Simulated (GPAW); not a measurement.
Computed Se K edges (GPAW, LDA, excited-electron core hole (neutral cell), supercells with 6.1 to 7.1 Å between holes, Gaussian full width 2.33 eV up to 4 eV, rising linearly to 3.5 eV at 25 eV, without spin-orbit coupling) of these absorbers are given in random order:
A. HgSe (F-43m): 4 Hg at 2.63 Å (tetrahedral, site symmetry -43m)
B. HgSe (Fm-3m): 6 Hg at 2.90 Å (octahedral, site symmetry m-3m)

Energy from each zero; mean of 1 over the first 20 eV.

| E (eV) | spectrum 1 | spectrum 2 |
| --- | --- | --- |
| -2.00 | 0.01 | 0.05 |
| -1.25 | 0.05 | 0.21 |
| -0.50 | 0.20 | 0.58 |
| 0.25 | 0.54 | 1.07 |
| 1.00 | 0.99 | 1.39 |
| 1.75 | 1.24 | 1.33 |
| 2.50 | 1.13 | 1.14 |
| 3.25 | 0.88 | 1.15 |
| 4.00 | 0.84 | 1.33 |
| 4.75 | 1.14 | 1.53 |
| 5.50 | 1.64 | 1.57 |
| 6.25 | 2.07 | 1.38 |
| 7.00 | 2.06 | 1.07 |
| 7.75 | 1.62 | 0.82 |
| 8.50 | 1.12 | 0.66 |
| 9.25 | 0.78 | 0.55 |
| 10.00 | 0.58 | 0.52 |
| 10.75 | 0.44 | 0.60 |
| 11.50 | 0.38 | 0.78 |
| 12.25 | 0.40 | 1.00 |
| 13.00 | 0.51 | 1.18 |
| 13.75 | 0.66 | 1.22 |
| 14.50 | 0.80 | 1.10 |
| 15.25 | 0.90 | 0.93 |
| 16.00 | 0.98 | 0.82 |
| 16.75 | 1.04 | 0.78 |
| 17.50 | 1.06 | 0.76 |
| 18.25 | 1.04 | 0.73 |
| 19.00 | 1.01 | 0.72 |
| 19.75 | 0.99 | 0.78 |
| 20.50 | 0.99 | 0.91 |
| 21.25 | 1.00 | 1.05 |
| 22.00 | 1.05 | 1.11 |
| 22.75 | 1.15 | 1.08 |
| 23.50 | 1.29 | 1.02 |
| 24.25 | 1.46 | 0.97 |
| 25.00 | 1.60 | 0.97 |
| 25.75 | 1.62 | 0.99 |
| 26.50 | 1.52 | 1.03 |
| 27.25 | 1.35 | 1.09 |
| 28.00 | 1.18 | 1.18 |
| 28.75 | 1.03 | 1.25 |
| 29.50 | 0.92 | 1.23 |
| 30.25 | 0.88 | 1.14 |
| 31.00 | 0.90 | 1.02 |
| 31.75 | 0.98 | 0.94 |

Q: Which spectrum belongs to which crystal?

Spectrum 1 is B (maxima 1.8 eV (1.25), 6.6 eV (2.13) and 25.6 eV (1.63) above its zero). Spectrum 2 is A (maxima 1.2 eV (1.41) and 5.2 eV (1.58) above its zero). After the best relative shift (up to 4 eV allowed) the shapes differ by 27 % r.m.s. (of the curve's own r.m.s. level). Between 0 and 30 eV on the axis shown, they part most near 7.0 eV, where HgSe (Fm-3m) is higher by 1.0. The computed edges of the forms differ. How much of a difference is left by the finite cells wasn't tested for these crystals.

The script folds with a Gaussian, whereas the core hole's own line is a Lorentzian, so the onset is too steep and the first peak too high. Lifetime broadening is put in by hand, and intensities beyond about 20 eV depend on it. Meshes are coarse enough for small ripples in HgSe (F-43m) and HgSe (Fm-3m). Some cells keep the holes under 6.5 Å apart, so shapes are probably not fully converged. The structures are entries of the Crystallography Open Database and the Materials Project (computed), used as given.

Wall times in the study that this comes from, which may hold more runs than are used here (GPAW, LDA, HgSe, cutoff 430 eV), on shared hosts:

| run | atoms | k-mesh | spectrum's k-mesh | empty bands | core hole | hardware | runs | wall time |
| --- | --- | --- | --- | --- | --- | --- | --- | --- |
| SCF | 2 | 7×7×7 | – | – | – | 4 MPI ranks of Arm Neoverse V2 | 1 | 3.9 s |
| SCF | 12 | 3×3×3 | – | – | – | 4 MPI ranks of Arm Neoverse V2 | 1 | 42 s |
| core-level spectrum | 12 | 3×3×3 | 3×3×3 | 177 | XCH | 4 MPI ranks of Arm Neoverse V2 | 1 | 3 min |
| SCF | 2 | 7×7×7 | – | – | – | 2 MPI ranks of Arm Neoverse V2 | 1 | 6.2 s |
| SCF | 8 | 3×3×3 | – | – | – | 2 MPI ranks of Arm Neoverse V2 | 4 | 21 to 24 s each |
| core-level spectrum | 8 | 3×3×3 | 3×3×3 | 136 | XCH | 2 MPI ranks of Arm Neoverse V2 | 1 | 76 s |

[Hosts, paths, dates, database ids (printed as entryN), source tags and the programs' standing remarks are cut or masked in the printed files.]
